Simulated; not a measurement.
# EuGe3Rh: which magnetic order is lowest

Aim: find out whether EuGe3Rh carries moments, and which collinear order costs least.

Calculated with an electronic-structure code; PBEsol with U = 7.8 eV on Eu f; plane-wave spin-polarised DFT, collinear, default PAW files, self-consistent single point.

## 1. Set-up

It takes space group I4mm (No. 107, tetragonal). The conventional cell has a = 4.410 Å, b = 4.410 Å, c = 10.070 Å, α = 90.00°, β = 90.00°, γ = 90.00°. Nearest to Eu lie 12 Ge at 3.23 to 3.41 Å and 5 Rh at 3.48 to 3.49 Å. Ge has 2 Rh at 2.44 Å and 6 Ge at 2.72 to 3.12 Å and 4 Eu at 3.29 to 3.41 Å nearest. Nearest to Ge lie 1 Rh at 2.39 Å and 4 Ge at 2.72 Å and 4 Eu at 3.23 Å. Nearest to Rh lie 5 Ge at 2.39 to 2.44 Å and 5 Eu at 3.48 to 3.49 Å. Farther neighbours are not listed.

## 2. Start 1: ferro +

The first start has every moment pointing the same way.

File input.yaml:

```yaml
crystal:
  lattice:
    - [-2.20491697, 2.20491697, 5.03500191]
    - [2.20491697, -2.20491697, 5.03500191]
    - [2.20491697, 2.20491697, -5.03500191]
  atoms:
    - { symbol: Eu, position: [0.00195683, 0.00195683, 0.0], spin: 7.0 }
    - { symbol: Ge, position: [0.24426867, 0.74426867, 0.5] }
    - { symbol: Ge, position: [0.74426867, 0.24426867, 0.5] }
    - { symbol: Ge, position: [0.58653914, 0.58653914, 0.0] }
    - { symbol: Rh, position: [0.3487667, 0.3487667, 0.0] }
magnetization:
  spin_polarized: true
kpoints:
  mp_grid: { grid: [14, 14, 14] }
hamiltonian:
  xc: pbesol
  hubbard:
    sites: [{ species: Eu, l: f, u_eff: 7.8 }]
    projectors: ortho-atomic
scf:
  occupations: { method: fermi_dirac, width: 0.1 }
  lower_state_search: "off"
checkpoint:
  write: ground.run
  compress: false
  write_wavefunctions: false
  write_every: 100000
```

Run with:

```bash
$ dft run input.yaml --threads 4 --pin off --max-ram 8192MiB --backend cpu --events-out ev --progress --plain --runs-dir out
```

Numbers of over 12 decimals in the logs are rounded to 6 here.

The log of the run:

```text
Engine: dft, aarch64-unknown-linux-gnu
Pseudopotentials: kind: paw
Pseudopotential: Eu, paw, valence charge 17, recommended cutoff 420 eV (normal), Eu.paw
Pseudopotential: Ge, paw, valence charge 14, recommended cutoff 420 eV (normal), Ge.paw
Pseudopotential: Rh, paw, valence charge 17, recommended cutoff 420 eV (normal), Rh.paw
Functional definition: PBEsol
  exchange = pbesol_x
  correlation = pbesol_c
Crystal: 5 atoms, lattice volume = 97.914 Å³
Basis set: ecut = 420 eV, 1929 PW (Γ)
Bands: 50, of which v1, the nominal top of the filled ones, is band 38 counted from 1 (37 counted from 0)
Symmetry: 8 space group operations
Space group: I4mm (ITA 107), of the structure as read, at distance tolerance 4.6e-5 Å
Magnetic group: BNS 107.227 (UNI 887), of the structure as read, at distance tolerance 4.6e-5 Å
k-points: 244 of 2744 (time reversal used)
Non-local potential: Eu, projectors of the file, l = 0: 3, l = 1: 2, l = 2: 2, l = 3: 3
Non-local potential: Ge, projectors of the file, l = 0: 2, l = 1: 2, l = 2: 3, l = 3: 1
Non-local potential: Rh, projectors of the file, l = 0: 3, l = 1: 2, l = 2: 2, l = 3: 1
PAW form: soft (Blöchl's): semilocal exchange-correlation on the pseudo side does not see the compensation charge
PAW frozen core: Eu, regenerated for the run's functional, and the local potential with it (the file was generated under x = pbe(κ = 0.804, μ = 0.219515), c = pbe(β = 0.066725))
PAW frozen core: Ge, regenerated for the run's functional, and the local potential with it (the file was generated under x = pbe(κ = 0.804, μ = 0.219515), c = pbe(β = 0.066725))
PAW frozen core: Rh, regenerated for the run's functional, and the local potential with it (the file was generated under x = pbe(κ = 0.804, μ = 0.219515), c = pbe(β = 0.066725))
PAW one-centre angular grid: Eu, 590 points (default); XC on 64 Gauss nodes
PAW one-centre angular grid: Ge, 590 points (default); XC on 64 Gauss nodes
PAW one-centre angular grid: Rh, 590 points (default); XC on 64 Gauss nodes
Initial density: superposition of atomic densities (chi_scale 0.1, normalization cell)
Starting moments: Σ|m| = 7 μB on 1 of 5 sites
Initial wavefunctions: pseudopotential atomic-orbital guess
Functional: x = pbesol(κ = 0.804, μ = 0.123457), c = pbesol(β = 0.046)
SCF iter   1: F=—  HF=-27765.427108 eV  |F-HF|=—  |Δ(HF+E_count)|=         —  Δρ=2.10e-1 (↑2.10e-1 ↓1.59e-1)  dr2=6.31e0  dr2_m=2.97e1  M=7.255 μB ∫|m|=7.526 μB  β_m=1.00  ethr=3.10e-3  ⟨swp⟩=6.1  Hψ=80565  notcnv=0  defer=1
preconditioner: auto → Kerker (q_TF=auto, 2.615 Å⁻¹)  [metal: Δε(μ)=0.004 eV  Ē_g=18.432 eV  σ=0.100 eV  W_gap=0.01  n_scr=32 (ndim 8)  ℏωp=30.5 eV  f_vac=0.000  D(μ)=1.85/eV (n_scr^D=10)]
spin=Collinear: Kerker preconditioning applied to the charge; magnetization (m = ρ↑ − ρ↓) channel mixes plain (no charge-response kernel on spin).
SCF iter   2: F=—  HF=-27758.302805 eV  |F-HF|=—  |Δ(HF+E_count)|=    7.12e0  Δρ=3.95e-2 (↑3.95e-2 ↓1.89e-2)  dr2=1.17e0  dr2_m=5.72e-1  M=7.074 μB ∫|m|=7.310 μB  β_m=1.00  ethr=3.10e-3  ⟨swp⟩=3.0  Hψ=59276  notcnv=0  defer=1888
SCF iter   3: F=—  HF=-27761.056384 eV  |F-HF|=—  |Δ(HF+E_count)|=    2.75e0  Δρ=1.43e-2 (↑1.43e-2 ↓8.11e-3)  dr2=4.74e-1  dr2_m=2.56e-2  M=7.030 μB ∫|m|=7.219 μB  β_m=1.00  ethr=1.54e-3  ⟨swp⟩=3.1  Hψ=43250  notcnv=0  defer=2006
SCF iter   4: F=—  HF=-27763.506021 eV  |F-HF|=—  |Δ(HF+E_count)|=    2.45e0  Δρ=1.14e-2 (↑1.14e-2 ↓2.08e-3)  dr2=7.34e-2  dr2_m=3.29e-2  M=6.988 μB ∫|m|=7.159 μB  β_m=0.30  ethr=6.24e-4  ⟨swp⟩=3.8  Hψ=46549  notcnv=0  defer=2003
SCF iter   5: F=—  HF=-27765.301479 eV  |F-HF|=—  |Δ(HF+E_count)|=    1.80e0  Δρ=4.01e-3 (↑4.01e-3 ↓3.83e-3)  dr2=1.14e-2  dr2_m=1.16e-2  M=7.006 μB ∫|m|=7.171 μB  β_m=1.00  ethr=9.66e-5  ⟨swp⟩=2.5  Hψ=48714  notcnv=0  defer=1736
SCF iter   6: F=—  HF=-27766.031670 eV  |F-HF|=—  |Δ(HF+E_count)|=   7.30e-1  Δρ=2.20e-3 (↑2.20e-3 ↓1.62e-3)  dr2=4.02e-3  dr2_m=1.59e-3  M=7.005 μB ∫|m|=7.166 μB  β_m=1.00  ethr=1.49e-5  ⟨swp⟩=2.3  Hψ=44558  notcnv=0  defer=1736
SCF iter   7: F=—  HF=-27766.390656 eV  |F-HF|=—  |Δ(HF+E_count)|=   3.59e-1  Δρ=8.38e-4 (↑6.42e-4 ↓8.38e-4)  dr2=2.88e-4  dr2_m=3.57e-4  M=7.005 μB ∫|m|=7.164 μB  β_m=0.30  ethr=5.30e-6  ⟨swp⟩=2.5  Hψ=47946  notcnv=0  defer=1724
SCF iter   8: F=—  HF=-27766.520301 eV  |F-HF|=—  |Δ(HF+E_count)|=   1.30e-1  Δρ=9.91e-4 (↑9.91e-4 ↓9.20e-4)  dr2=1.55e-4  dr2_m=7.57e-4  M=7.003 μB ∫|m|=7.161 μB  β_m=0.30  ethr=3.80e-7  ⟨swp⟩=3.0  Hψ=46452  notcnv=0  defer=1720
SCF iter   9: F=—  HF=-27766.582127 eV  |F-HF|=—  |Δ(HF+E_count)|=   6.18e-2  Δρ=1.16e-3 (↑1.16e-3 ↓8.66e-4)  dr2=1.93e-4  dr2_m=9.01e-4  M=7.002 μB ∫|m|=7.160 μB  β_m=0.30  ethr=2.04e-7  ⟨swp⟩=3.0  Hψ=47181  notcnv=0  defer=1720
Mixer restart at iter 9: flushing history
spin-set hold released at iteration 9 (settled: charge residual and site-moment steps within their bounds): the magnetisation degrees of freedom join the quasi-Newton model from the next iteration; the mixer history was flushed
SCF iter  10: F=—  HF=-27766.612714 eV  |F-HF|=—  |Δ(HF+E_count)|=   3.06e-2  Δρ=8.19e-4 (↑7.00e-4 ↓8.19e-4)  dr2=4.57e-5  dr2_m=5.03e-4  M=7.004 μB ∫|m|=7.161 μB  β_m=0.65  ethr=2.04e-7  ⟨swp⟩=2.5  Hψ=40192  notcnv=0  defer=1720
SCF iter  11: F=—  HF=-27766.644321 eV  |F-HF|=—  |Δ(HF+E_count)|=   3.16e-2  Δρ=1.10e-3 (↑1.10e-3 ↓2.42e-4)  dr2=6.28e-4  dr2_m=3.90e-4  M=7.003 μB ∫|m|=7.158 μB  β_m=0.52  ethr=6.01e-8  ⟨swp⟩=3.5  Hψ=64435  notcnv=0  defer=1715
SCF iter  12: F=—  HF=-27766.643913 eV  |F-HF|=—  |Δ(HF+E_count)|=   4.08e-4  Δρ=2.52e-4 (↑2.52e-4 ↓2.24e-4)  dr2=4.17e-6  dr2_m=5.04e-5  M=7.005 μB ∫|m|=7.160 μB  β_m=0.76  ethr=6.01e-8  ⟨swp⟩=2.6  Hψ=41396  notcnv=0  defer=1715
SCF iter  13: F=—  HF=-27766.643944 eV  |F-HF|=—  |Δ(HF+E_count)|=   3.08e-5  Δρ=8.74e-5 (↑8.74e-5 ↓5.60e-5)  dr2=6.20e-6  dr2_m=3.83e-6  M=7.005 μB ∫|m|=7.160 μB  β_m=0.88  ethr=5.48e-9  ⟨swp⟩=2.2  Hψ=42015  notcnv=0  defer=1711
SCF iter  14: F=—  HF=-27766.643945 eV  |F-HF|=—  |Δ(HF+E_count)|=   1.84e-6  Δρ=4.32e-5 (↑4.32e-5 ↓3.92e-5)  dr2=9.21e-6  dr2_m=6.96e-8  M=7.005 μB ∫|m|=7.160 μB  β_m=0.67  ethr=5.48e-9  ⟨swp⟩=2.0  Hψ=40995  notcnv=0  defer=1711
SCF iter  15: F=—  HF=-27766.643944 eV  |F-HF|=—  |Δ(HF+E_count)|=   1.28e-6  Δρ=6.23e-6 (↑4.78e-6 ↓6.23e-6)  dr2=2.02e-7  dr2_m=4.23e-9  M=7.005 μB ∫|m|=7.160 μB  β_m=0.83  ethr=5.48e-9  ⟨swp⟩=2.0  Hψ=40849  notcnv=0  defer=1707
SCF iter  16: F=-27766.643944 eV  HF=-27766.643944 eV  |F-HF|=1.53e-8  |Δ(HF+E_count)|=   2.20e-8  Δρ=1.66e-6 (↑1.66e-6 ↓1.64e-6)  dr2=1.73e-8  dr2_m=8.17e-11  M=7.005 μB ∫|m|=7.160 μB  ethr=1.32e-10  ⟨swp⟩=12.3  Hψ=96408  notcnv=0
SCF 1 converged in 16 iterations: F = -27766.643944 eV  dr2 = 1.73e-8
  greatest PAW one-centre occupation: 1.000 electrons in one spin orbital (limit 2), on the Eu atom at site 0 (counted from 0), in its partial waves of l = 0
SCF converged after 16 iterations
Magnetization: 7.0048 μB (41.5024 up, 34.4976 down)
Absolute magnetization: 7.1589 μB (∫|ρ↑−ρ↓|, with the PAW one-centre terms)
Spin contamination: 0.0922 ħ² per cell (⟨S²⟩ above its minimum at these occupations)
Per-site moments (μB) at R_I (Å): [(6.918146, 1.333389), (-0.010033, 1.007800), (-0.010033, 1.007800), (-0.00807965, 0.987677), (-0.026102, 0.987677)]
Free energy (F): -27766.643944 eV
Harris-Foulkes:  -27766.643944 eV  (|F-HF|=1.53e-8)
Internal energy: -27766.586196 eV  (E = F + TS)
E sigma→0 (E₀):  -27766.615070 eV
Entropy (-TS):   -0.057748 eV (-11.550 meV/atom)
Fermi energy:    13.115513 eV
--- Per-component energies (eV) ---
  E_band       = -459.578747
  E_kinetic    = 1262.671468
  E_local      = -10430.223557  (includes V_loc(G=0)·N_el)
  E_nonlocal   = 2098.368236
  E_hartree    = 4374.814334
  E_xc         = -623.399797
  E_vxc        = -677.111773  (∫ρ·V_xc dr)
  E_hubbard    = 0.250560  (on-site DFT+U / exact-exchange correction)
  E_vhub       = -26.619085  (the Hubbard potential's part of the band-sum identity)
  E_paw        = -15750.403359  (= ΣΔE_a)
  E_vpaw       = -1436.295723  (= ΣTr[D̂ρ^β])
  E_aug_tail   = 0.001754  (compensation charges beyond the density's cutoff)
  E_ewald      = -8702.282675
  E_core_change = 3.616840  (= ΣΔE_core)
  E_smearing   = -0.057748  (= −TS)
  E_closure    = -0.000000  (closes the sum)
  Σ components = -27766.643944   (vs F -27766.643944, Δ=0.00e0)
Occupation matrices written to <dir>
```

Run time: 2.3 min. Hardware: 4 threads of Arm Neoverse V1, shared host; peak memory 2 GiB.

Site moment by atom:

```tsv
atom	site moment (μB)
Eu1	6.92
Ge2	-0.01
Ge3	-0.01
Ge4	-0.01
Rh5	-0.03
```

The run ends ferromagnetic, with moments up to 6.92 μB.

## 3. Run 2 (antiferro q=(0,0,1/2) +−)

Wavevectors q are in fractions of the reciprocal vectors of the first cell as typed.

Now an order with opposed moments, at the same cutoff and smearing.

The cell is doubled to 10 atoms to hold this order.

input.yaml, the sections that differ from step 2:

```yaml
crystal:
  lattice:
    - [-2.20491697, 2.20491697, 5.03500191]
    - [2.20491697, -2.20491697, 5.03500191]
    - [4.40983394, 4.40983394, -10.07000382]
  atoms:
    - { symbol: Eu, position: [0.00195683, 0.00195683, 0.0], spin: 7.0 }
    - { symbol: Eu, position: [0.00195683, 0.00195683, 0.5], spin: -7.0 }
    - { symbol: Ge, position: [0.24426867, 0.74426867, 0.25] }
    - { symbol: Ge, position: [0.24426867, 0.74426867, 0.75] }
    - { symbol: Ge, position: [0.74426867, 0.24426867, 0.25] }
    - { symbol: Ge, position: [0.74426867, 0.24426867, 0.75] }
    - { symbol: Ge, position: [0.58653914, 0.58653914, 0.0] }
    - { symbol: Ge, position: [0.58653914, 0.58653914, 0.5] }
    - { symbol: Rh, position: [0.3487667, 0.3487667, 0.0] }
    - { symbol: Rh, position: [0.3487667, 0.3487667, 0.5] }
kpoints:
  mp_grid: { grid: [14, 14, 7] }
# magnetization, hamiltonian, scf, checkpoint: as in step 2
```

The log of the run:

```text
[...]
Crystal: 10 atoms, lattice volume = 195.828 Å³
Basis set: ecut = 420 eV, 3827 PW (Γ)
Bands: 100, of which v1, the nominal top of the filled ones, is band 76 counted from 1 (75 counted from 0)
Symmetry: 4 space group operations
[...]
k-points: 228 of 1372 (time reversal used)
[...]
Starting moments: Σ|m| = 14 μB on 2 of 10 sites
Starting magnetic order: antiferromagnet; a translation exchanges its spin sublattices: spin-degenerate at every k-point
[...]
SCF iter   1: F=—  HF=-55530.961900 eV  |F-HF|=—  |Δ(HF+E_count)|=         —  Δρ=1.86e-1 (↑1.86e-1 ↓1.86e-1)  dr2=1.28e1  dr2_m=5.95e1  M=0.000 μB ∫|m|=14.992 μB  β_m=1.00  ethr=3.10e-3  ⟨swp⟩=6.0  Hψ=77696  notcnv=0  defer=75
[...]
SCF iter  16: F=-55533.291960 eV  HF=-55533.291961 eV  |F-HF|=3.80e-8  |Δ(HF+E_count)|=   4.17e-8  Δρ=1.79e-6 (↑1.79e-6 ↓1.79e-6)  dr2=3.98e-8  dr2_m=8.60e-11  M=0.000 μB ∫|m|=14.308 μB  ethr=6.58e-11  ⟨swp⟩=2.0  Hψ=71896  notcnv=0
SCF 1 converged in 16 iterations: F = -55533.291960 eV  dr2 = 3.98e-8
[...]
SCF converged after 16 iterations
Magnetization: 0.0000 μB (76.0000 up, 76.0000 down)
Absolute magnetization: 14.3099 μB (∫|ρ↑−ρ↓|, with the PAW one-centre terms)
[...]
Per-site moments (μB) at R_I (Å): [(6.924774, 1.333389), (-6.924774, 1.333389), (-1.246795452816103e-16, 1.007800), (-1.3573278907514562e-16, 1.007800), (1.476525620752322e-16, 1.007800), (-2.9013667210516706e-16, 1.007800), (0.00178314, 0.987677), (-0.00178314, 0.987677), (-0.00907462, 0.987677), (0.00907462, 0.987677)]
Free energy (F): -55533.291960 eV
[...]
Internal energy: -55533.176593 eV  (E = F + TS)
E sigma→0 (E₀):  -55533.234277 eV
Entropy (-TS):   -0.115368 eV (-11.537 meV/atom)
Fermi energy:    13.116294 eV
[...]
Occupation matrices written to <dir>
```

It took 4.3 min on 4 threads; peak memory 5.7 GiB.

Site moment by atom:

```tsv
atom	site moment (μB)
Eu1	6.92
Eu2	-6.92
Ge3	0.00
Ge4	0.00
Ge5	0.00
Ge6	0.00
Ge7	0.00
Ge8	0.00
Rh9	-0.01
Rh10	0.01
```

The run ends antiferromagnetic, with moments up to 6.92 μB, 0.407 meV an atom below the first run in free energy.

## 4. Start 3: antiferro q=(1/2,1/2,1/2) +−

A self-consistent run from these starting moments shows which magnetic state they lead to.

This order needs a doubled cell of 10 atoms.

This run holds the same structure in another cell (a 5.922 → 11.845 Å, b 5.922 → 10.070 Å, c 11.845 → 4.410 Å, α 136.3 → 90.0°, β 136.3 → 68.1°, γ 63.5 → 31.8°).

input.yaml, the sections that differ from step 3:

```yaml
crystal:
  lattice:
    - [-4.40983394, 4.40983394, 10.07000382]
    - [0.0, 0.0, 10.07000382]
    - [0.0, 4.40983394, 0.0]
  atoms:
    - { symbol: Eu, position: [0.0, 0.00195683, 0.0], spin: 7.0 }
    - { symbol: Eu, position: [0.5, 0.00195683, 0.0], spin: -7.0 }
    - { symbol: Ge, position: [0.5, 0.74426867, 0.5] }
    - { symbol: Ge, position: [0.0, 0.74426867, 0.5] }
    - { symbol: Ge, position: [0.0, 0.24426867, 0.5] }
    - { symbol: Ge, position: [0.5, 0.24426867, 0.5] }
    - { symbol: Ge, position: [0.0, 0.58653914, 0.0] }
    - { symbol: Ge, position: [0.5, 0.58653914, 0.0] }
    - { symbol: Rh, position: [0.0, 0.3487667, 0.0] }
    - { symbol: Rh, position: [0.5, 0.3487667, 0.0] }
kpoints:
  mp_grid: { grid: [7, 14, 14] }
# magnetization, hamiltonian, scf, checkpoint: as in step 3
```

The log of the run:

```text
[...]
Free energy (F): -55533.292509 eV
[...]
Internal energy: -55533.177099 eV  (E = F + TS)
E sigma→0 (E₀):  -55533.234804 eV
Entropy (-TS):   -0.115410 eV (-11.541 meV/atom)
Fermi energy:    13.114181 eV
[...]
Occupation matrices written to <dir>
[key lines of the parts left out:]
SCF converged after 16 iterations
Magnetization: 0.0000 μB (76.0000 up, 76.0000 down)
```

Wall time 3.1 min (4 threads); peak memory 3.8 GiB.

Site moment by atom:

```tsv
atom	site moment (μB)
Eu1	6.92
Eu2	-6.92
Ge3	-0.01
Ge4	0.01
Ge5	-0.01
Ge6	0.01
Ge7	0.00
Ge8	0.00
Rh9	0.00
Rh10	0.00
```

The run ends antiferromagnetic, with moments up to 6.92 μB, 0.462 meV an atom below the first run in free energy.

## 5. Run 4 (antiferro q=(0,1/2,0) +−)

This order needs a doubled cell of 10 atoms.

This run holds the same structure in another cell (a 11.845 → 5.922 Å, b 10.070 → 11.845 Å, c 4.410 → 5.922 Å, α 90.0 → 136.3°, β 68.1 → 136.3°, γ 31.8 → 63.5°).

input.yaml, the sections that differ from step 4:

```yaml
crystal:
  lattice:
    - [-2.20491697, 2.20491697, 5.03500191]
    - [4.40983394, -4.40983394, 10.07000382]
    - [2.20491697, 2.20491697, -5.03500191]
  atoms:
    - { symbol: Eu, position: [0.00195683, 0.000978415, 0.0], spin: 7.0 }
    - { symbol: Eu, position: [0.00195683, 0.500978415, 0.0], spin: -7.0 }
    - { symbol: Ge, position: [0.24426867, 0.372134335, 0.5] }
    - { symbol: Ge, position: [0.24426867, 0.872134335, 0.5] }
    - { symbol: Ge, position: [0.74426867, 0.122134335, 0.5] }
    - { symbol: Ge, position: [0.74426867, 0.622134335, 0.5] }
    - { symbol: Ge, position: [0.58653914, 0.29326957, 0.0] }
    - { symbol: Ge, position: [0.58653914, 0.79326957, 0.0] }
    - { symbol: Rh, position: [0.3487667, 0.17438335, 0.0] }
    - { symbol: Rh, position: [0.3487667, 0.67438335, 0.0] }
kpoints:
  mp_grid: { grid: [14, 7, 14] }
# magnetization, hamiltonian, scf, checkpoint: as in step 4
```

The log of the run:

```text
[... 8 set-up lines as in the run before ...]
Crystal: 10 atoms, lattice volume = 195.828 Å³
Basis set: ecut = 420 eV, 3837 PW (Γ)
[...]
SCF iter   9: F=—  HF=-55533.167439 eV  |F-HF|=—  |Δ(HF+E_count)|=   1.24e-1  Δρ=1.03e-3 (↑1.03e-3 ↓1.03e-3)  dr2=4.07e-4  dr2_m=1.82e-3  M=0.000 μB ∫|m|=14.314 μB  β_m=0.30  ethr=2.17e-7  ⟨swp⟩=4.0  Hψ=96543  notcnv=0  defer=4
Mixer restart at iter 9: flushing history
spin-set hold released at iteration 9 (settled: charge residual and site-moment steps within their bounds): the magnetisation degrees of freedom join the quasi-Newton model from the next iteration; the mixer history was flushed
Error: SIGTERM received: cancelled by the caller after 9 completed SCF iterations
```

It took 6.5 min on 4 threads; peak memory 7.6 GiB.

Residual by cycle:

cycle, log10 residual and a bar from the least value:
```
        1        1.1 ##############################
        2        0.4 #########################
        3        0.0 #######################
        4       -0.7 ##################
        5       -1.7 ############
        6       -2.1 #########
        7       -3.3 #
        8       -3.5 
        9       -3.4 #
```

The run was cut off at its time limit.

After 9 cycles the residual stands at 4.1e-4.

The program's message: “Error: SIGTERM received: cancelled by the caller after 9 completed SCF iterations”

## 6. Ranking

Lowest of the starts tried; no proof of the ground state. Ranking, by row:

```tsv
typed order	final state	order kept	energy over the lowest (meV an atom)	energy (meV a magnetic atom)	largest moment (μB)	net moment (μB a cell)	atoms
antiferro q=(1/2,1/2,1/2) +-	antiferromagnetic	yes	0	0	6.923	0	10
antiferro q=(0,0,1/2) +-	antiferromagnetic	yes	0.055	0.274	6.925	0	10
ferro +	ferromagnetic	yes	0.462	2.31	6.918	7.005	5
```

## 7. Results

| Property | Result |
| --- | --- |
| lowest state found | antiferromagnetic (typed antiferro q=(1/2,1/2,1/2) +−) |
| largest site moment in that state | 6.92 μB |
| net moment a cell in that state | 0 μB |
| next state | antiferromagnetic, 0.274 meV a magnetic atom higher |

**Reading.** Of the runs that finished, the antiferromagnetic state from the start «antiferro q=(1/2,1/2,1/2) +−» lies lowest, with moments up to 6.92 μB, 0.27 meV a magnetic atom below the next, another antiferromagnetic state. The two lowest states lie so close that the mesh, the functional or spin–orbit coupling could swap them. The moments on Eu change by no more than 1 % between the orders, so they keep their size. Not in the ranking, since the run did not finish: «antiferro q=(0,1/2,0) +−».

To bear in mind: Only free energies at a smearing of 0.1 eV are compared; with states at the Fermi level the differences shift at zero width. Only 3 distinct end states were reached, which is no proof of the ground state: further patterns and wavevectors are not in the ranking. The cell is a computed entry of a database, at its computed volume; whether it is the phase that this substance takes at low temperature was not checked, so the results belong to this structure alone. The program's own search for lower states was off in the run that this rests on. The 4f shell is half filled, so it carries no orbital moment to first order.

[Logs and program files are shortened in this print: banners, set-up blocks, solver, clock and traceback lines can be left out without a mark of their own.]

[Logs are printed without paths, hosts, clocks, repeated set-up lines and the standing remarks that a program may print on its own settings, such as how far it seeks lower states.]

[Hosts, paths, dates, database ids (printed as entryN), source tags and the programs' standing remarks are cut or masked in the printed files.]

[Where a cell is said to come from a database of computed structures, the database is the Materials Project.]
